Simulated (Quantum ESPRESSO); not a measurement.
# Band extrema and thermoelectric coefficients of CeO2, part 3 of 6

Aim: where do the bands of CeO2 have their extrema, how heavy are electrons and holes, and what Seebeck coefficient follows?

Quantum ESPRESSO 7.5; DFT PBE, scalar-relativistic, plane waves, SSSP efficiency pseudopotentials.

So far, gap on the ground-state mesh (eV): step 2 (a first look on a coarse mesh) 2.07; step 3 (relaxing the structure) 1.86. The relaxed cell has a = 5.469 Å (conventional setting).

### 4. Ground state

The self-consistent density of the unstrained cell, on which its band runs build.

Input file scf.in:

```
&CONTROL
  calculation = 'scf'
  prefix      = 'x'
  outdir      = './tmp'
  pseudo_dir  = './pseudo'
  tprnfor     = .true.
  tstress     = .true.
/
&SYSTEM
  ibrav       = 0
  nat         = 3
  ntyp        = 2
  ecutwfc     = 60.0
  ecutrho     = 480.0
  occupations = 'fixed'
  nbnd        = 14
/
&ELECTRONS
  conv_thr         = 1.0d-12
  mixing_beta      = 0.7
  electron_maxstep = 100
/
ATOMIC_SPECIES
 Ce    140.1160  Ce.upf
 O      15.9990  O.upf
CELL_PARAMETERS angstrom
     0.000000000    2.734459419    2.734459419
     2.734459419    0.000000000    2.734459419
     2.734459419    2.734459419    0.000000000
ATOMIC_POSITIONS crystal
 Ce     0.000000000   0.000000000   0.000000000
 O      0.250000000   0.250000000   0.250000000
 O      0.750000000   0.750000000   0.750000000
K_POINTS automatic
 8 8 8 0 0 0
```

Command:

```console
OMP_NUM_THREADS=1 mpirun -n 4 pw.x -nk 4 -in scf.in > scf.out
```

The program printed:

```text
[banner, memory and clock lines left out]
Program PWSCF v.7.5

     file Ce.upf: wavefunction(s)  6S 0P 5D 0D 4F 0F renormalized
     file O.upf: wavefunction(s)  2P renormalized
     Message from routine setup:
     using ibrav=0 with symmetry is DISCOURAGED, use correct ibrav instead

     G-vector sticks info

     bravais-lattice index     =            0
     lattice parameter (alat)  =       7.3078  a.u.
     unit-cell volume          =     275.9568 (a.u.)^3
     number of atoms/cell      =            3
     number of atomic types    =            2
     number of electrons       =        24.00
     number of Kohn-Sham states=           14
     kinetic-energy cutoff     =      60.0000  Ry
     charge density cutoff     =     480.0000  Ry
     scf convergence threshold =      1.0E-12
     mixing beta               =       0.7000
     number of iterations used =            8  plain     mixing
     Exchange-correlation= SLA  PW   PBX  PBC
                           (   1   4   3   4   0   0   0)

     celldm(1)=   7.307778  celldm(2)=   0.000000  celldm(3)=   0.000000
     celldm(4)=   0.000000  celldm(5)=   0.000000  celldm(6)=   0.000000

     crystal axes: (cart. coord. in units of alat)
               a(1) = (   0.000000   0.707107   0.707107 )
               a(2) = (   0.707107   0.000000   0.707107 )
               a(3) = (   0.707107   0.707107   0.000000 )

     reciprocal axes: (cart. coord. in units 2 pi/alat)
               b(1) = ( -0.707107  0.707107  0.707107 )
               b(2) = (  0.707107 -0.707107  0.707107 )
               b(3) = (  0.707107  0.707107 -0.707107 )

     PseudoPot. # 1 for Ce read from file:
     ./pseudo/Ce.upf
     Pseudo is Projector augmented-wave + core cor, Zval = 12.0
     Shape of augmentation charge: BESSEL
     Using radial grid of 1102 points,  8 beta functions with:
                l(1) =   0
                l(2) =   0
                l(3) =   1
                l(4) =   1
                l(5) =   2
                l(6) =   2
                l(7) =   3
                l(8) =   3
     Q(r) pseudized with 0 coefficients

     PseudoPot. # 2 for O  read from file:
     ./pseudo/O.upf
     Pseudo is Projector augmented-wave + core cor, Zval =  6.0
     Shape of augmentation charge: BESSEL
     Using radial grid of 1095 points,  4 beta functions with:
                l(1) =   0
                l(2) =   0
                l(3) =   1
                l(4) =   1
     Q(r) pseudized with 0 coefficients

     atomic species   valence    mass     pseudopotential
     Ce               12.00   140.11600     Ce( 1.00)
     O                 6.00    15.99900     O ( 1.00)

     48 Sym. Ops., with inversion, found

   Cartesian axes

     site n.     atom                  positions (alat units)
         1        Ce     tau(   1) = (   0.0000000   0.0000000   0.0000000  )
         2        O      tau(   2) = (   0.3535534   0.3535534   0.3535534  )
         3        O      tau(   3) = (   1.0606602   1.0606602   1.0606602  )

     number of k points=    29
                       cart. coord. in units 2pi/alat
        k(    1) = (   0.0000000   0.0000000   0.0000000), wk =   0.0039062
        k(    2) = (   0.0883883   0.0883883  -0.0883883), wk =   0.0312500
        k(    3) = (   0.1767767   0.1767767  -0.1767767), wk =   0.0312500
        k(    4) = (   0.2651650   0.2651650  -0.2651650), wk =   0.0312500
        k(    5) = (  -0.3535534  -0.3535534   0.3535534), wk =   0.0156250
        k(    6) = (   0.1767767   0.0000000   0.0000000), wk =   0.0234375
        k(    7) = (   0.2651650   0.0883883  -0.0883883), wk =   0.0937500
        k(    8) = (   0.3535534   0.1767767  -0.1767767), wk =   0.0937500
        k(    9) = (  -0.2651650  -0.4419417   0.4419417), wk =   0.0937500
        k(   10) = (  -0.1767767  -0.3535534   0.3535534), wk =   0.0937500
        k(   11) = (  -0.0883883  -0.2651650   0.2651650), wk =   0.0937500
        k(   12) = (   0.0000000  -0.1767767   0.1767767), wk =   0.0468750
        k(   13) = (   0.3535534   0.0000000   0.0000000), wk =   0.0234375
        k(   14) = (   0.4419417   0.0883883  -0.0883883), wk =   0.0937500
        k(   15) = (  -0.1767767  -0.5303301   0.5303301), wk =   0.0937500
        k(   16) = (  -0.0883883  -0.4419417   0.4419417), wk =   0.0937500
[...]
k(   22) = (   0.3535534   0.1767767   0.0000000), wk =   0.0937500
        k(   23) = (  -0.2651650  -0.4419417   0.6187184), wk =   0.1875000
        k(   24) = (  -0.1767767  -0.3535534   0.5303301), wk =   0.0937500
        k(   25) = (  -0.1767767  -0.5303301   0.7071068), wk =   0.0937500
        k(   26) = (  -0.0883883  -0.4419417   0.6187184), wk =   0.1875000
        k(   27) = (   0.0000000  -0.3535534   0.5303301), wk =   0.0937500
        k(   28) = (  -0.7071068   0.1767767  -0.0000000), wk =   0.0468750
        k(   29) = (  -0.7071068   0.3535534   0.0000000), wk =   0.0234375

     Dense  grid:    48869 G-vectors     FFT dimensions: (  54,  54,  54)

     Smooth grid:    17261 G-vectors     FFT dimensions: (  40,  40,  40)

     Initial potential from superposition of free atoms

     starting charge      23.9930, renormalised to      24.0000
     Starting wfcs are   40 randomized atomic wfcs
     Checking if some PAW data can be deallocated...

     per-process dynamical memory:    51.1 Mb

     Self-consistent Calculation

     iteration #  1     ecut=    60.00 Ry     beta= 0.70
     Davidson diagonalization with overlap
     ethr =  1.00E-02,  avg # of iterations =  1.0

     total energy              =    -564.92183878 Ry
     estimated scf accuracy    <       1.54471849 Ry

     iteration #  2     ecut=    60.00 Ry     beta= 0.70
     Davidson diagonalization with overlap
     ethr =  6.44E-03,  avg # of iterations =  7.3

     total energy              =    -558.84111649 Ry
     estimated scf accuracy    <      85.73198055 Ry

     iteration #  3     ecut=    60.00 Ry     beta= 0.70
     Davidson diagonalization with overlap
     ethr =  6.44E-03,  avg # of iterations =  9.3

     total energy              =    -565.78985404 Ry
     estimated scf accuracy    <       0.55115831 Ry

     iteration #  4     ecut=    60.00 Ry     beta= 0.70
     Davidson diagonalization with overlap
     ethr =  2.30E-03,  avg # of iterations =  3.3

     total energy              =    -565.84160853 Ry
     estimated scf accuracy    <       0.29253913 Ry

     iteration #  5     ecut=    60.00 Ry     beta= 0.70
     Davidson diagonalization with overlap
     ethr =  1.22E-03,  avg # of iterations =  2.4

     total energy              =    -565.85184057 Ry
[...]
ethr =  1.00E-13,  avg # of iterations =  1.0

     total energy              =    -565.84056998 Ry
     estimated scf accuracy    <          1.1E-11 Ry

     iteration # 68     ecut=    60.00 Ry     beta= 0.70
     Davidson diagonalization with overlap
     ethr =  1.00E-13,  avg # of iterations =  1.0

     total energy              =    -565.84056998 Ry
     estimated scf accuracy    <          1.1E-11 Ry

     iteration # 69     ecut=    60.00 Ry     beta= 0.70
     Davidson diagonalization with overlap
     ethr =  1.00E-13,  avg # of iterations =  1.0

     total energy              =    -565.84056998 Ry
     estimated scf accuracy    <          7.8E-12 Ry

     iteration # 70     ecut=    60.00 Ry     beta= 0.70
     Davidson diagonalization with overlap
     ethr =  1.00E-13,  avg # of iterations =  1.0

     total energy              =    -565.84056998 Ry
     estimated scf accuracy    <          3.6E-12 Ry

     iteration # 71     ecut=    60.00 Ry     beta= 0.70
     Davidson diagonalization with overlap
     ethr =  1.00E-13,  avg # of iterations =  1.0

     total energy              =    -565.84056998 Ry
     estimated scf accuracy    <          4.2E-12 Ry

     iteration # 72     ecut=    60.00 Ry     beta= 0.70
     Davidson diagonalization with overlap
     ethr =  1.00E-13,  avg # of iterations =  1.0

     total energy              =    -565.84056998 Ry
     estimated scf accuracy    <          1.7E-12 Ry

     iteration # 73     ecut=    60.00 Ry     beta= 0.70
     Davidson diagonalization with overlap
     ethr =  1.00E-13,  avg # of iterations =  2.0

     End of self-consistent calculation

          k = 0.0000 0.0000 0.0000 (  2109 PWs)   bands (ev):

   -22.0292  -5.8002  -4.8433  -4.2041  -4.2041  -4.2041   6.7688   6.7688
     6.7688   9.9002   9.9002   9.9002  12.6161  12.6161

          k = 0.0884 0.0884-0.0884 (  2139 PWs)   bands (ev):

   -22.0033  -6.3053  -4.9622  -4.2371  -4.2371  -3.6678   6.9068   6.9068
     7.1402   9.7605   9.8442   9.8442  12.6030  12.6031

          k = 0.1768 0.1768-0.1768 (  2160 PWs)   bands (ev):

   -21.9400  -7.0588  -5.2568  -4.3149  -4.3149  -2.7942   7.2293   7.2293
     8.0165   9.5043   9.7357   9.7357  12.5567  12.5567

          k = 0.2652 0.2652-0.2652 (  2162 PWs)   bands (ev):

   -21.8751  -7.6082  -5.5218  -4.3900  -4.3900  -2.1087   7.5194   7.5194
     8.8475   9.3612   9.6867   9.6867  12.4994  12.5036

          k =-0.3536-0.3536 0.3536 (  2138 PWs)   bands (ev):

   -21.8478  -7.8072  -5.6235  -4.4204  -4.4204  -1.8493   7.6230   7.6230
     9.2200   9.2821   9.6923   9.6923  12.3163  12.4841

          k = 0.1768 0.0000 0.0000 (  2149 PWs)   bands (ev):

   -21.9947  -6.4308  -4.9602  -4.2886  -4.2886  -3.4930   7.0057   7.0057
     7.1815   9.3338  10.0103  10.0103  12.5693  12.6259

          k = 0.2652 0.0884-0.0884 (  2158 PWs)   bands (ev):

   -21.9438  -6.9861  -5.3447  -4.3784  -4.1340  -2.8890   7.2958   7.3153
     7.8777   8.8666  10.0241  10.0357  12.5198  12.6075

          k = 0.3536 0.1768-0.1768 (  2150 PWs)   bands (ev):

   -21.8792  -7.4780  -5.8497  -4.4524  -3.9285  -2.3159   7.6246   7.6422
     8.6017   8.8071   9.9317   9.9843  12.4759  12.5123

          k =-0.2652-0.4419 0.4419 (  2166 PWs)   bands (ev):

   -21.8391  -7.7202  -6.1509  -4.4700  -3.8365  -2.0038   7.7752   7.8236
     8.7129   9.2739   9.7229  10.0337  12.3493  12.4734

          k =-0.1768-0.3536 0.3536 (  2155 PWs)   bands (ev):

   -21.8482  -7.6462  -6.1585  -4.4220  -3.8078  -2.1133   7.7382   7.7870
     8.8351   9.1555   9.4797  10.1739  12.3841  12.5103

          k =-0.0884-0.2652 0.2652 (  2159 PWs)   bands (ev):

   -21.9008  -7.2866  -5.8610  -4.3344  -3.8458  -2.6042   7.4888   7.5247
     8.4628   9.0586   9.4206  10.2256  12.4825  12.5612

          k = 0.0000-0.1768 0.1768 (  2153 PWs)   bands (ev):

   -21.9649  -6.7599  -5.3383  -4.2567  -4.0458  -3.2209   7.1029   7.1884
     7.6279   9.3977   9.5985  10.1205  12.5520  12.5940

          k = 0.3536 0.0000 0.0000 (  2181 PWs)   bands (ev):

   -21.9102  -7.3028  -5.2240  -4.4841  -4.4841  -2.4071   7.6524   7.6524
     8.1280   8.2336  10.2044  10.2044  12.4703  12.6286

          k = 0.4419 0.0884-0.0884 (  2155 PWs)   bands (ev):

   -21.8580  -7.6231  -5.8071  -4.5688  -4.1080  -2.0249   7.6419   8.0507
     8.1388   8.9303  10.1322  10.1933  12.4318  12.5463

          k =-0.1768-0.5303 0.5303 (  2166 PWs)   bands (ev):

   -21.8178  -7.6956  -6.5100  -4.5861  -3.5190  -1.9845   7.6067   8.3385
     8.4626   9.4564   9.7851  10.1805  12.4128  12.4450

          k =-0.0884-0.4419 0.4419 (  2172 PWs)   bands (ev):

   -21.8138  -7.4915  -6.9349  -4.5272  -3.0593  -2.3025   7.8748   8.3930
     8.4271   9.3267   9.4925  10.3648  12.3703  12.4975

          k = 0.0000-0.3536 0.3536 (  2151 PWs)   bands (ev):

[...]
k = 0.5303-0.0000 0.0000 (  2156 PWs)   bands (ev):

[...]
k =-0.0884-0.6187 0.6187 (  2169 PWs)   bands (ev):

[...]
k = 0.0000-0.5303 0.5303 (  2171 PWs)   bands (ev):

[...]
k =-0.7071 0.0000 0.0000 (  2200 PWs)   bands (ev):

[...]
k = 0.3536 0.1768 0.0000 (  2168 PWs)   bands (ev):

   -21.8921  -7.3358  -5.8874  -4.4297  -3.8235  -2.5060   7.6709   7.6739
[...]
k =-0.2652-0.4419 0.6187 (  2169 PWs)   bands (ev):

   -21.8395  -7.5454  -6.4836  -4.5155  -3.3821  -2.2813   7.8928   8.0618
[...]
k =-0.1768-0.3536 0.5303 (  2174 PWs)   bands (ev):

   -21.8175  -7.5976  -6.7305  -4.5537  -3.2102  -2.2023   8.0077   8.0934
[...]
k =-0.1768-0.5303 0.7071 (  2170 PWs)   bands (ev):

   -21.8180  -7.7701  -6.2853  -4.6576  -3.7495  -1.8335   7.3726   8.4323
     8.5703   9.4295   9.8398  10.2212  12.4078  12.5102

          k =-0.0884-0.4419 0.6187 (  2179 PWs)   bands (ev):

   -21.7959  -7.6301  -6.9049  -4.6909  -3.1084  -2.0557   7.5173   8.4347
     8.9450   9.5049   9.7094  10.1213  12.3880  12.4739

          k = 0.0000-0.3536 0.5303 (  2186 PWs)   bands (ev):

   -21.8049  -7.3665  -7.1649  -4.6256  -2.6346  -2.5673   7.9142   8.1571
     8.7289   9.3582   9.5787  10.3113  12.3829  12.5071

          k =-0.7071 0.1768-0.0000 (  2170 PWs)   bands (ev):

   -21.7869  -7.9265  -6.4280  -4.7542  -3.7395  -1.5611   7.0128   8.8957
     9.3076   9.6210   9.7530   9.8791  12.4130  12.4462

          k =-0.7071 0.3536 0.0000 (  2180 PWs)   bands (ev):

   -21.7868  -7.3417  -7.3417  -4.7659  -2.4910  -2.4910   7.6268   8.2370
     9.4323   9.4323   9.7911   9.8484  12.3823  12.4884

     highest occupied, lowest unoccupied level (ev):    10.4602   12.3163

!    total energy              =    -565.84056998 Ry
     total all-electron energy =      -783.534355 Ry
     estimated scf accuracy    <          7.8E-13 Ry

     The total energy is the sum of the following terms:
     one-electron contribution =     -12.42911564 Ry
     hartree contribution      =      24.86931310 Ry
     xc contribution           =     -28.73618754 Ry
     ewald contribution        =    -125.76476723 Ry
     one-center paw contrib.   =    -423.77981267 Ry

     convergence has been achieved in  73 iterations

     Forces acting on atoms (cartesian axes, Ry/au):

     atom    1 type  1   force =     0.00000000    0.00000000    0.00000000
     atom    2 type  2   force =     0.00000000   -0.00000000    0.00000000
     atom    3 type  2   force =    -0.00000000    0.00000000   -0.00000000

     Total force =     0.000000     Total SCF correction =     0.000000

     Computing stress (Cartesian axis) and pressure

          total   stress  (Ry/bohr**3)                   (kbar)     P=       -0.26
  -0.00000178  -0.00000000  -0.00000000           -0.26       -0.00       -0.00
  -0.00000000  -0.00000178  -0.00000000           -0.00       -0.26       -0.00
  -0.00000000  -0.00000000  -0.00000178           -0.00       -0.00       -0.26

     XML data file, charge density, pseudopotentials, collected wavefunctions
```

Run time: 83 s. Hardware: 4 MPI ranks of Arm Neoverse V1, shared host; peak memory 0.2 GiB; 5.5 min of CPU time.

At this level the gap is 1.86 eV on the k-mesh of the self-consistent run, which can miss the band edges.

(Part 3 of 6 ends here.)

[Launcher and loader lines and one remark on files are left out of these logs.]

[Logs are printed without paths, hosts, clocks, repeated set-up lines and the standing remarks that a program may print on its own settings, such as how far it seeks lower states.]

[Hosts, paths, dates, database ids (printed as entryN), source tags and the programs' standing remarks are cut or masked in the printed files.]
